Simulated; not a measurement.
# Lattice dynamics of GaSe (R3m), part 2 of 2

How does GaSe (R3m) vibrate, and is this structure a minimum?

DFT PBEsol, scalar-relativistic, plane waves, PAW.

So far: Starting point; Bringing the structure to rest. The relaxed cell has a = 3.747, c = 24.501 Å (conventional setting).

### Step 3. Tight relaxation

Phonons need a cell at rest on their own settings, so the relaxation is repeated with tight tolerances on forces and stress on the k mesh and occupations of the first response run.

The input, input.yaml:

```yaml
crystal:
  lattice:
    - [1.8735719927, 1.0817072943, 8.1669317036]
    - [-1.8735719927, 1.0817072943, 8.1669317036]
    - [0.0, -2.1634145887, 8.1669317036]
  atoms:
    - { symbol: Ga, position: [0.9501916188, 0.9501916188, 0.9501916188] }
    - { symbol: Ga, position: [0.0494629986, 0.0494629986, 0.0494629986] }
    - { symbol: Se, position: [0.2357120502, 0.2357120502, 0.2357120502] }
    - { symbol: Se, position: [0.4306333324, 0.4306333324, 0.4306333324] }
kpoints:
  mp_grid: { grid: [9, 9, 9] }
hamiltonian:
  xc: pbesol
scf:
  occupations: { method: fixed }
output:
  forces: true
  stress: true
  eigenvalues: true
relax:
  adjacent_minimum: "off"
  f_tol: 0.001
  max_steps: 60
  cell: { stress_tol: 0.01 }
```

Started as:

```sh
$ dft run input.yaml --threads 4 --pin off --max-ram 14336MiB --backend cpu --events-out ev --progress --plain --runs-dir out
```

Numbers of over 12 decimals in the logs are rounded to 6 here.

The log of the run:

```text
[...]
Crystal: 4 atoms, lattice volume = 99.309 Å³
Basis set: ecut = 420 eV, 1941 PW (Γ), FFT grids on a1−a3, a2−a3, a3, exchange–correlation on 54×54×120 points (8 copies of the dense FFT grid, shifted against one another)
Bands: 35, of which v1, the nominal top of the filled ones, is band 29 counted from 1 (28 counted from 0)
Symmetry: 6 space group operations
[...]
cell:  # Å, volume = 99.3094 Å³
    - [1.873572, 1.081707, 8.166932]
    - [-1.873572, 1.081707, 8.166932]
    - [0.0, -2.163415, 8.166932]
  atoms:
    - { symbol: Ga, position: [0.950192, 0.950192, 0.950192] }
    - { symbol: Ga, position: [0.049463, 0.049463, 0.049463] }
    - { symbol: Se, position: [0.235712, 0.235712, 0.2357120502] }
    - { symbol: Se, position: [0.4306333324, 0.4306333324, 0.430633] }
[key lines of the parts left out:]
SCF converged after 7 iterations
Free energy (F): -18337.043944 eV
Fermi energy:    6.889104 eV
P = ⅓ Tr σ = 0.0016 GPa (0.016 kbar)
```

Run time: 16 s. Hardware: 4 threads of Arm Neoverse V1, shared host; peak memory 0.55 GiB.

Little changed from the start: no atom moved by 0.005 Å and no cell edge by 0.1 %.

Numbers from this step:

```
pressure : 0.001647 GPa
```

The largest force component left is 0.92 meV/Å and the pressure is 0.002 GPa, within the tolerances set. The cell now holds 24.83 Å³/atom.

### Step 4. Zone-centre response

The zone centre is the only wavevector solved here; it holds the modes that light can see, as far as symmetry allows. No field response is asked.

input.yaml: that of step 3 with these lines changed.

```diff
@@ -17,9 +17,4 @@
 output:
-  forces: true
-  stress: true
   eigenvalues: true
-relax:
-  adjacent_minimum: "off"
-  f_tol: 0.001
-  max_steps: 60
-  cell: { stress_tol: 0.01 }
+phonons:
+  method: dfpt
```

The log of the run:

```text
[...]
Crystal: 4 atoms, lattice volume = 99.309 Å³
Basis set: ecut = 420 eV, 1941 PW (Γ), exchange–correlation on 120×120×120 points (8 copies of the dense FFT grid, shifted against one another)
Bands: 35, of which v1, the nominal top of the filled ones, is band 29 counted from 1 (28 counted from 0)
Symmetry: 6 space group operations
k-points: 205 of 729 (irreducible under 2 space group operations, time reversal used)
[...]
SCF iter   1: F=—  HF=-18337.048001 eV  |F-HF|=—  |Δ(HF+E_count)|=         —  Δρ=3.01e-3  dr2=1.29e-2  ethr=1.77e-3  ⟨swp⟩=4.9  Hψ=25409  notcnv=0  defer=791
[...]
SCF iter  10: F=-18337.043944 eV  HF=-18337.043944 eV  |F-HF|=7.28e-12  |Δ(HF+E_count)|=  1.38e-10  Δρ=1.71e-7  dr2=4.49e-11  ethr=1.00e-12  ⟨swp⟩=11.6  Hψ=44736  notcnv=0
SCF 1 converged in 10 iterations: F = -18337.043944 eV  dr2 = 4.49e-11
[...]
DFPT response loops at Γ: preconditioner auto → Resta (q_TF=auto, 2.494 Å⁻¹)  ε∞=7.2 (no band partly filled); β = 1.00, the filter's whole step (`scf.mixing.beta` (0.50) is not read by the response loops at its default; to damp them type it under 1.00, their step now; it binds the ground state too); Broyden in place of MSR1
SCF converged after 10 iterations
Free energy (F): -18337.043944 eV
[...]
Internal energy: -18337.043944 eV  (E = F + TS)
E sigma→0 (E₀):  -18337.043944 eV
Fermi energy:    6.889104 eV
[...]
--- Band table (eV; the first three rows and the last of 205) ---
  k-point 0: bands = [... 25 lower, 5.7456, 5.7456, 5.7983, 5.7983, 8.8630, 9.2651, 11.0762, 11.0762, ... 2 higher]
  k-point 1: bands = [... 25 lower, 5.1517, 5.5324, 5.6117, 5.8334, 9.4262, 9.8532, 10.6557, 11.3068, ... 2 higher]
  k-point 2: bands = [... 25 lower, 4.5811, 5.0847, 5.1910, 5.9109, 9.0793, 9.5589, 11.3560, 11.6804, ... 2 higher]
  k-point 204: bands = [... 25 lower, 4.8689, 5.4586, 5.6926, 6.8596, 8.8642, 9.8394, 10.7618, 11.2508, ... 2 higher]
--- Phonons (Γ-DFPT): 8 representative perturbations + reference, on 205 of 729 k-points (Σ response iterations 27) ---
  k mesh reduced under 2 symmetry operations, with k and −k counted as one. Each operation leaves every solved perturbation unchanged. A smaller set is not used because it would not reduce the number of displacements times k-points to solve
  ASR residual: 1.132e-4 → 0.000e0 eV/Å²; symmetrization residual: 3.912e-5 eV/Å²
  ASR residual per site (eV/Å²): 1.13e-4 1.03e-4 1.10e-4 2.38e-5
  Γ frequencies (cm⁻¹): 0.00 0.00 0.00 54.78 54.78 127.22 204.28 204.28 209.33 209.33 235.95 303.69
  non-analytic LO–TO correction: not included (Born effective charges unavailable; polar crystals: no LO–TO splitting at Γ)
```

Elapsed: 6.4 min, on 4 threads; peak memory 2.7 GiB.

In the SCF lines HF is the Harris–Foulkes energy and dr2 the Hartree energy of the density residual, in eV; the loop may stop once dr2 is under the threshold and the program's other checks hold. Hψ counts applications of the Hamiltonian.

This step gave:

```yaml
sum_rule_residual_before_enforcement: 1.13e-4 eV/Å²
point_group: 3m
highest_optical_mode_at_the_zone_centre_no_lo_to_term: 303.7 cm⁻¹
lowest_optical_zone_centre_mode: 54.78 cm⁻¹
```

Without the LO-TO term. Patterns of degenerate modes are one choice out of their space. Modes at Γ, with each element's share of the kinetic energy:

```
mode  frequency (cm⁻¹)  symmetry  Ga %  Se %
   1               0.0  acoustic    47    53
   2               0.0  acoustic    47    53
   3               0.0  acoustic    47    53
   4              54.8         E    47    53
   5              54.8         E    47    53
   6             127.2        A1    15    85
   7             204.3         E    53    47
   8             204.3         E    53    47
   9             209.3         E    53    47
  10             209.3         E    53    47
  11             235.9        A1    53    47
  12             303.7        A1    85    15
```

Displacements in mode 5 (54.8 cm⁻¹), the largest set to 1:
```
Ga1 -1.00  0.00  0.00
Ga2  1.00  0.00  0.00
Se3 -0.99  0.00  0.00
Se4  0.99  0.00  0.00
```

Displacements in mode 10 (209.3 cm⁻¹), the largest set to 1:
```
Ga1  1.00  0.00  0.00
Ga2  0.89  0.00  0.00
Se3 -0.89  0.00  0.00
Se4 -0.78  0.00  0.00
```

Before it was imposed, the acoustic sum rule was missed by 1.1e-4 eV/Å². Small misses are needed for a sound result but don't prove that mesh and cutoff are converged. The lowest optical mode is real, 54.8 cm⁻¹.

### Step 5. What came out

```
space group after relaxation (within 0.01 Å)            : R3m
volume per atom                                         : 24.8 Å³
gap on the k-mesh                                       : 1.15 eV
highest optical mode at the zone centre (no LO-TO term) : 304 cm⁻¹
lowest optical zone-centre mode                         : 54.8 cm⁻¹
imaginary modes at Γ (the only wavevector solved)       : none
```

**Reading.** The structure is stable against zone-centre distortions, since no mode there is imaginary; other wavevectors were not solved, so zone-boundary instabilities are untested. Without the field, the optical modes at Γ span 55 to 304 cm⁻¹. No dispersion was computed. The highest mode in this list at Γ, 303.7 cm⁻¹, is mostly motion of Ga (85 % of the kinetic energy). These are harmonic frequencies at zero temperature: anharmonic shifts, linewidths and thermal expansion are left out.

[Logs are printed without paths, hosts, clocks, repeated set-up lines and the standing remarks that a program may print on its own settings, such as how far it seeks lower states.]

[Hosts, paths, dates, database ids (printed as entryN), source tags and the programs' standing remarks are cut or masked in the printed files.]
